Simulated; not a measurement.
# MoPRu (Pnma): Migdal–Eliashberg transition temperature

Wanted: λ, ω_log and Tc of MoPRu (Pnma). The cell shown first is a relaxed one, from steps not shown here.

Method: DFT PBEsol, scalar-relativistic, plane waves, PAW; PAW set soft_1.

Most raw output is cut from this account.

### 1. The cell after earlier relaxation steps

It takes space group Pnma (No. 62, orthorhombic). The conventional cell has a = 5.973 Å, b = 3.851 Å, c = 6.916 Å, α = 90.00°, β = 90.00°, γ = 90.00°. Nearest to Mo lie 5 P at 2.41 to 2.76 Å. Nearest to P lie 4 Ru at 2.28 to 2.39 Å and 5 Mo at 2.41 to 2.76 Å. Ru has 4 P at 2.28 to 2.39 Å nearest. Farther neighbours are not listed.

As a file:

```cif
data_structure
_symmetry_space_group_name_H-M 'P 1'
_symmetry_Int_Tables_number 1
_cell_length_a 5.9730
_cell_length_b 3.8508
_cell_length_c 6.9158
_cell_angle_alpha 90.000
_cell_angle_beta 90.000
_cell_angle_gamma 90.000
_cell_volume 159.07
loop_
_atom_site_label
_atom_site_type_symbol
_atom_site_fract_x
_atom_site_fract_y
_atom_site_fract_z
_atom_site_occupancy
Mo1 Mo 0.02553 0.25000 0.82955 1
Mo2 Mo 0.47447 0.75000 0.32955 1
Mo3 Mo 0.52553 0.25000 0.67045 1
Mo4 Mo 0.97447 0.75000 0.17045 1
P5 P 0.75495 0.25000 0.38334 1
P6 P 0.74505 0.75000 0.88334 1
P7 P 0.25495 0.25000 0.11666 1
P8 P 0.24505 0.75000 0.61666 1
Ru9 Ru 0.14086 0.25000 0.43194 1
Ru10 Ru 0.35914 0.75000 0.93194 1
Ru11 Ru 0.64086 0.25000 0.06806 1
Ru12 Ru 0.85914 0.75000 0.56806 1
```

### 2. Resistivity: q 1×2×1, k 4×6×3, scattering 8×8×8

The run that gives the couplings also evaluates McMillan's and Allen and Dynes's formulas and, where asked, the Eliashberg equations, over a range of μ*.

The input, input.yaml:

```yaml
crystal:
  lattice:
    - [5.9730327704, 0.0, 0.0]
    - [0.0, 3.8507783012, 0.0]
    - [0.0, 0.0, 6.9158318226]
  atoms:
    - { symbol: Mo, position: [0.025528125, 0.25, 0.8295488337] }
    - { symbol: Mo, position: [0.474471875, 0.75, 0.3295488337] }
    - { symbol: Mo, position: [0.525528125, 0.25, 0.6704511663] }
    - { symbol: Mo, position: [0.974471875, 0.75, 0.1704511663] }
    - { symbol: P, position: [0.754945609, 0.25, 0.3833408971] }
    - { symbol: P, position: [0.745054391, 0.75, 0.8833408971] }
    - { symbol: P, position: [0.254945609, 0.25, 0.1166591029] }
    - { symbol: P, position: [0.245054391, 0.75, 0.6166591029] }
    - { symbol: Ru, position: [0.1408640208, 0.25, 0.4319433757] }
    - { symbol: Ru, position: [0.3591359792, 0.75, 0.9319433757] }
    - { symbol: Ru, position: [0.6408640208, 0.25, 0.0680566243] }
    - { symbol: Ru, position: [0.8591359792, 0.75, 0.5680566243] }
kpoints:
  mp_grid: { grid: [4, 6, 3] }
hamiltonian:
  xc: pbesol
  pseudopotentials: { kind: paw, paw: { folder: soft_1 }, xc_functional: pbe }
scf:
  occupations: { method: methfessel_paxton, width: 0.2 }
output:
  eigenvalues: true
phonons:
  method: dfpt
  qmesh: [1, 2, 1]
  temperatures: { t_max: 1000, t_step: 50 }
  qpath:
    path:
      - [[0.0, 0.0, 0.0], [0.5, 0.0, 0.0], [0.5, 0.5, 0.0], [0.0, 0.5, 0.0], [0.0, 0.0, 0.0], [0.0, 0.0, 0.5], [0.5, 0.0, 0.5], [0.5, 0.5, 0.5], [0.0, 0.5, 0.5], [0.0, 0.0, 0.5]]
      - [[0.5, 0.0, 0.0], [0.5, 0.0, 0.5]]
    npoints: 6
  electrical_resistivity:
    mesh: [8, 8, 8]
    temperatures: [20.0, 50.0, 80.0, 100.0, 150.0, 200.0, 273.0, 300.0, 400.0, 500.0, 600.0, 800.0]
  superconductivity: { mesh: [8, 8, 8] }
```

Launch:

```
$ dft run input.yaml --threads 16 --pin off --max-ram 92160MiB --backend cuda --events-out ev --progress --plain --runs-dir out --max-vram 78GiB
```

Run time: 2.1 min. Hardware: 1 × NVIDIA GB200 with 16 threads of Arm Neoverse V2, shared host; peak memory 4.3 GiB.

Numbers from this step:

| Quantity | Value |
| --- | --- |
| volume per atom | 13.26 Å³/atom |
| metallic on mesh | yes |
| gap on the k-mesh | 0 eV |
| zero point energy | 0.5380 eV/cell |
| share of imaginary modes in the plain interpolation between solved wavevectors | 0 |
| highest frequency, solved or plainly interpolated | 441.5 cm⁻¹ |
| Debye temperature (second moment) | 486 K |
| resistivity at 300 K | 63.36 μΩ cm, mean of the axes |
| coupling constant λ | 0.5267 |
| density of states at the Fermi level | 4.588 states/eV a spin and cell |
| log mean phonon energy ħω_log | 21.76 meV |
| transport coupling constant λ_tr | 0.5673, 0.5113, 0.5785 (xx, yy, zz) |
| Drude plasma energy | 3.079, 3.35, 3.023 eV (xx, yy, zz) |
| resistivity times mean free path | 14.96, 11, 15.65 × 10⁻¹⁶ Ω m² (xx, yy, zz) |
| second-moment phonon energy ħω₂ | 25.71 meV |

Transition temperatures:

```csv
μ*,McMillan Tc (K),Allen–Dynes Tc (K),isotropic Fermi-surface Tc (K),isotropic full bandwidth Tc (K),anisotropic Fermi-surface Tc (K),anisotropic full bandwidth Tc (K),anisotropic narrow window Tc (K)
0.08,4.82,4.95,4.61,4.6,4.86,4.84,4.86
0.1,3.74,3.83,3.48,3.48,3.72,3.72,3.72
0.12,2.8,2.86,2.54,2.54,2.76,2.77,2.76
0.13,2.38,2.43,2.13,2.14,2.34,2.36,2.35
0.14,2,2.04,1.77,1.79,1.97,1.99,1.98
0.16,1.35,1.37,1.18,1.2,1.35,1.37,1.35
0.2,0.484,0.492,0.422,0.447,0.532,0.562,0.54
```

### 3. Resistivity: q 2×3×2, k 4×9×4, scattering 8×12×8

The next rung changes the q mesh, which sets the reach of the force constants and couplings; the k mesh of the density and its response; the scattering mesh, which samples the Fermi surface; the phonon self-energy between the q points, now taken in.

input.yaml: that of step 2 with these lines changed.

```diff
@@ -19,3 +19,3 @@
 kpoints:
-  mp_grid: { grid: [4, 6, 3] }
+  mp_grid: { grid: [4, 9, 4] }
 hamiltonian:
@@ -29,3 +29,3 @@
   method: dfpt
-  qmesh: [1, 2, 1]
+  qmesh: [2, 3, 2]
   temperatures: { t_max: 1000, t_step: 50 }
@@ -37,4 +37,4 @@
   electrical_resistivity:
-    mesh: [8, 8, 8]
+    mesh: [8, 12, 8]
     temperatures: [20.0, 50.0, 80.0, 100.0, 150.0, 200.0, 273.0, 300.0, 400.0, 500.0, 600.0, 800.0]
-  superconductivity: { mesh: [8, 8, 8] }
+  superconductivity: { mesh: [8, 12, 8] }
```

The job ended after 6.1 min (1 × NVIDIA GB200 with 16 threads; peak memory 13 GiB).

Numbers from this step:

```
zero point energy                                 : 0.5369 eV/cell
highest frequency, solved or plainly interpolated : 441.1 cm⁻¹
Debye temperature (second moment)                 : 485 K
resistivity at 300 K                              : 62.63 μΩ cm, mean of the axes
coupling constant λ                               : 0.521
density of states at the Fermi level              : 4.525 states/eV a spin and cell
log mean phonon energy ħω_log                     : 21.37 meV
transport coupling constant λ_tr                  : 0.5656, 0.4981, 0.5748 (xx, yy, zz)
Drude plasma energy                               : 3.085, 3.506, 2.947 eV (xx, yy, zz)
resistivity times mean free path                  : 14.7, 10.44, 16.78 × 10⁻¹⁶ Ω m² (xx, yy, zz)
second-moment phonon energy ħω₂                   : 25.35 meV
```

Transition temperatures:

```csv
μ*,McMillan Tc (K),Allen–Dynes Tc (K),isotropic Fermi-surface Tc (K),isotropic full bandwidth Tc (K),anisotropic Fermi-surface Tc (K),anisotropic full bandwidth Tc (K),anisotropic narrow window Tc (K)
0.08,4.58,4.69,4.36,4.34,4.6,4.58,4.6
0.1,3.53,3.61,3.27,3.27,3.51,3.5,3.5
0.12,2.62,2.68,2.37,2.38,2.58,2.59,2.59
0.13,2.22,2.27,1.99,2,2.19,2.2,2.19
0.14,1.86,1.9,1.64,1.66,1.83,1.85,1.84
0.16,1.24,1.27,1.08,1.11,1.24,1.27,1.25
0.2,0.432,0.439,0.376,0.407,0.478,0.513,0.488
```

### 4. Coupling and resistivity: q 2×4×2, k 6×8×6, scattering 8×16×8

The next rung changes the q mesh, which sets the reach of the force constants and couplings; the k mesh of the density and its response; the scattering mesh, which samples the Fermi surface.

input.yaml: that of step 3 with these lines changed.

```diff
@@ -19,3 +19,3 @@
 kpoints:
-  mp_grid: { grid: [4, 9, 4] }
+  mp_grid: { grid: [6, 8, 6] }
 hamiltonian:
@@ -29,3 +29,3 @@
   method: dfpt
-  qmesh: [2, 3, 2]
+  qmesh: [2, 4, 2]
   temperatures: { t_max: 1000, t_step: 50 }
@@ -37,4 +37,4 @@
   electrical_resistivity:
-    mesh: [8, 12, 8]
+    mesh: [8, 16, 8]
     temperatures: [20.0, 50.0, 80.0, 100.0, 150.0, 200.0, 273.0, 300.0, 400.0, 500.0, 600.0, 800.0]
-  superconductivity: { mesh: [8, 12, 8] }
+  superconductivity: { mesh: [8, 16, 8] }
```

The job ended after 8.6 min (1 × NVIDIA GB200 with 16 threads; peak memory 16 GiB; 51 min of CPU time).

Numbers from this step:

```yaml
zero_point_energy: 0.5381 eV/cell
highest_frequency_solved_or_plainly_interpolated: 441.4 cm⁻¹
debye_temperature_second_moment: 486 K
resistivity_at_300_k: 62.1 μΩ cm, mean of the axes
coupling_constant_lambda: 0.5316
density_of_states_at_the_fermi_level: 4.595 states/eV a spin and cell
log_mean_phonon_energy_omega_log: 21.39 meV
transport_coupling_constant_lambda_tr: 0.5782, 0.5093, 0.5837 (xx, yy, zz)
drude_plasma_energy: 3.068, 3.613, 2.999 eV (xx, yy, zz)
resistivity_times_mean_free_path: 14.83, 10.05, 16.21 × 10⁻¹⁶ Ω m² (xx, yy, zz)
second_moment_phonon_energy_omega: 25.34 meV
```

Transition temperatures:

```csv
μ*,McMillan Tc (K),Allen–Dynes Tc (K),isotropic Fermi-surface Tc (K),isotropic full bandwidth Tc (K),anisotropic Fermi-surface Tc (K),anisotropic full bandwidth Tc (K),anisotropic narrow window Tc (K)
0.08,4.89,5.02,4.66,4.64,4.91,4.86,4.88
0.1,3.81,3.9,3.54,3.53,3.77,3.74,3.75
0.12,2.86,2.92,2.59,2.6,2.81,2.8,2.8
0.13,2.44,2.49,2.19,2.2,2.39,2.39,2.38
0.14,2.06,2.1,1.82,1.84,2.02,2.03,2.01
0.16,1.4,1.43,1.22,1.24,1.39,1.41,1.39
0.2,0.515,0.524,0.447,0.475,0.556,0.586,0.563
```

The Eliashberg function α²F has structure finer than the step of the table below, so its rows give means over 2 meV, whole bins alone (the curve runs from 0.214 to 54.6 meV). Peaks (meV: height): α²F 16.1: 0.337, 17.8: 0.467, 21.6: 0.342, 22.9: 0.328, 25.9: 0.335, 42.2: 0.509, 43.5: 0.523; α²F tr 16.1: 0.357, 17.8: 0.518, 21.6: 0.348, 22.9: 0.343, 25.5: 0.353, 42.2: 0.501, 43.5: 0.532.

Eliashberg function α²F against phonon energy; means over each step:

```csv
phonon energy (meV),α²F,α²F tr
2,1.1e-4,7.5e-5
4,0.00139,9.1e-4
6,0.00438,0.00370
8,0.0104,0.00972
10,0.0233,0.0226
12,0.0473,0.0467
14,0.116,0.119
16,0.274,0.297
18,0.401,0.439
20,0.311,0.320
22,0.287,0.297
24,0.248,0.261
26,0.259,0.277
28,0.109,0.114
30,0.102,0.111
32,0.0511,0.0527
34,0,0
36,0,0
38,0,0
40,0.00175,0.00152
42,0.308,0.303
44,0.313,0.319
46,0.00415,0.00370
48,0,0
50,0.00603,0.00601
52,0.171,0.188
```

The Eliashberg function α²F has structure finer than the step of the table below, so its rows give means over 2 meV, whole bins alone (the curve runs from 0.214 to 54.6 meV). Peaks (meV: height): α²F 17.8: 0.467, 21.6: 0.342, 42.2: 0.509, 43.5: 0.523; Mo 16.5: 0.182, 17.8: 0.304, 21.6: 0.201, 22.9: 0.174; P 42.2: 0.420, 43.5: 0.432, 52.0: 0.230; Ru 16.1: 0.122, 17.8: 0.131, 22.9: 0.128, 25.5: 0.152.

The Eliashberg function α²F by phonon energy; means over each step:

```csv
phonon energy (meV),α²F,Mo,P,Ru
2,1.1e-4,3.2e-5,5.4e-6,3.2e-5
4,0.00139,5.9e-4,1.7e-4,6.1e-4
6,0.00438,0.00183,5.6e-4,0.00195
8,0.0104,0.00442,0.00131,0.00469
10,0.0233,0.0100,0.00284,0.0105
12,0.0473,0.0206,0.00540,0.0212
14,0.116,0.0537,0.0122,0.0503
16,0.274,0.149,0.0268,0.0987
18,0.401,0.263,0.0265,0.111
20,0.311,0.211,0.0188,0.0811
22,0.287,0.161,0.0205,0.105
24,0.248,0.119,0.0211,0.108
26,0.259,0.116,0.0209,0.122
28,0.109,0.0271,0.0120,0.0703
30,0.102,0.0187,0.00725,0.0764
32,0.0511,0.00996,0.00223,0.0389
34,0,0,0,0
36,0,0,0,0
38,0,0,0,0
40,0.00175,1.1e-4,0.00151,1.3e-4
42,0.308,0.0189,0.257,0.0323
44,0.313,0.0195,0.258,0.0362
46,0.00415,3.8e-4,0.00344,3.3e-4
48,0,0,0,0
50,0.00603,8.6e-5,0.00523,7.2e-4
52,0.171,0.00288,0.147,0.0212
```

Anisotropic full-bandwidth solution, weighted at the Fermi level. Gaps:

```csv
mu*,T (K),mean gap (meV),5 % (meV),95 % (meV),mean Z
0.1,0.936,0.559,0.464,0.673,1.54
0.1,1.87,0.534,0.443,0.643,1.54
0.1,2.81,0.431,0.359,0.519,1.54
0.1,3.37,0.292,0.243,0.351,1.54
0.13,0.598,0.353,0.286,0.435,1.54
0.13,1.2,0.337,0.273,0.415,1.54
0.13,1.79,0.272,0.221,0.334,1.54
0.13,2.15,0.184,0.15,0.226,1.54
0.16,0.352,0.206,0.162,0.26,1.54
0.16,0.704,0.196,0.154,0.247,1.54
0.16,1.06,0.158,0.125,0.199,1.54
0.16,1.27,0.107,0.0843,0.134,1.54
```

The dTc/da2F by phonon energy:

```csv
phonon energy (meV),dTc/da2F (K/meV)
2,-
4,4.96
6,4.18
8,3.60
10,3.15
12,2.80
14,2.52
16,2.28
18,2.08
20,1.91
22,1.76
24,1.64
26,1.53
28,1.42
30,1.34
32,1.26
34,1.18
36,1.12
38,1.07
40,1.01
42,0.959
44,0.913
46,0.871
48,0.832
50,0.796
52,0.763
54,0.732
```

The share of the Fermi-level states by lambda of a state:

```csv
lambda of a state,share of the Fermi-level states
0.385,0.0041
0.403,6.0e-4
0.420,0.0078
0.438,0.0853
0.455,0.122
0.472,0.0926
0.490,0.0977
0.507,0.0443
0.525,0.0444
0.542,0.0597
0.559,0.162
0.577,0.0619
0.594,0.0581
0.611,0.0535
0.629,0.0324
0.646,0.0165
0.664,0.0277
0.681,0.0194
0.698,0.0037
0.716,0.0026
0.733,0
0.750,3.0e-4
0.768,0.0021
0.785,0.0018
```

### 5. Results

```yaml
meshes: q 2×4×2, k 6×8×6, scattering 8×16×8
coupling_constant_lambda: 0.532
log_mean_phonon_energy_omega_log: 21.4 meV
allen_dynes_tc_at_mu_star_0p1: 3.9 K
allen_dynes_tc_at_mu_star_0p13: 2.49 K
anisotropic_eliashberg_tc_at_mu_star_0p1: 3.74 K
anisotropic_eliashberg_tc_at_mu_star_0p13: 2.39 K
```

In words: In the last run (PBEsol, q 2×4×2, k 6×8×6, scattering 8×16×8), with λ = 0.53 and ħω_log = 21.4 meV, Tc at μ* = 0.13 is 2.4 K by McMillan's formula, 2.5 K by Allen and Dynes's and 2.4 K by the anisotropic Eliashberg equations. Measured: transition temperature: 15.5 K (literature Tc; quoted in “Superconductivity at 3.1 K in the orthorhombic ternary silicide ScRuSi”, 2017, arxiv:1711.05474). At μ* = 0.13 the calculation gives 2.4 K, far below it; λ may be underestimated on these meshes, μ* may be smaller, or the pairing may not be by phonons alone. Raising μ* from 0.10 to 0.16 lowers the Allen–Dynes value from 3.9 to 1.4 K. The mean gap at a quarter of Tc gives 2Δ/k_B Tc = 3.43, against 3.53 in weak-coupling theory. The gap spreads from 0.29 to 0.43 meV over nine tenths of the Fermi surface. The run's transport test calls it not converged in the mesh; ρ(300 K) moves by 28 % in the component that moves most. Over the runs, λ takes the values 0.527, 0.521 and 0.532, in the order shown. μ* is a typed number, phonons are harmonic, and spin fluctuations are left out; at μ* = 0.13 McMillan's formula turns 1 % in λ into about 4.5 % in Tc.

[Logs are printed without paths, hosts, clocks, repeated set-up lines and the standing remarks that a program may print on its own settings, such as how far it seeks lower states.]

[Hosts, paths, dates, database ids (printed as entryN), source tags and the programs' standing remarks are cut or masked in the printed files.]
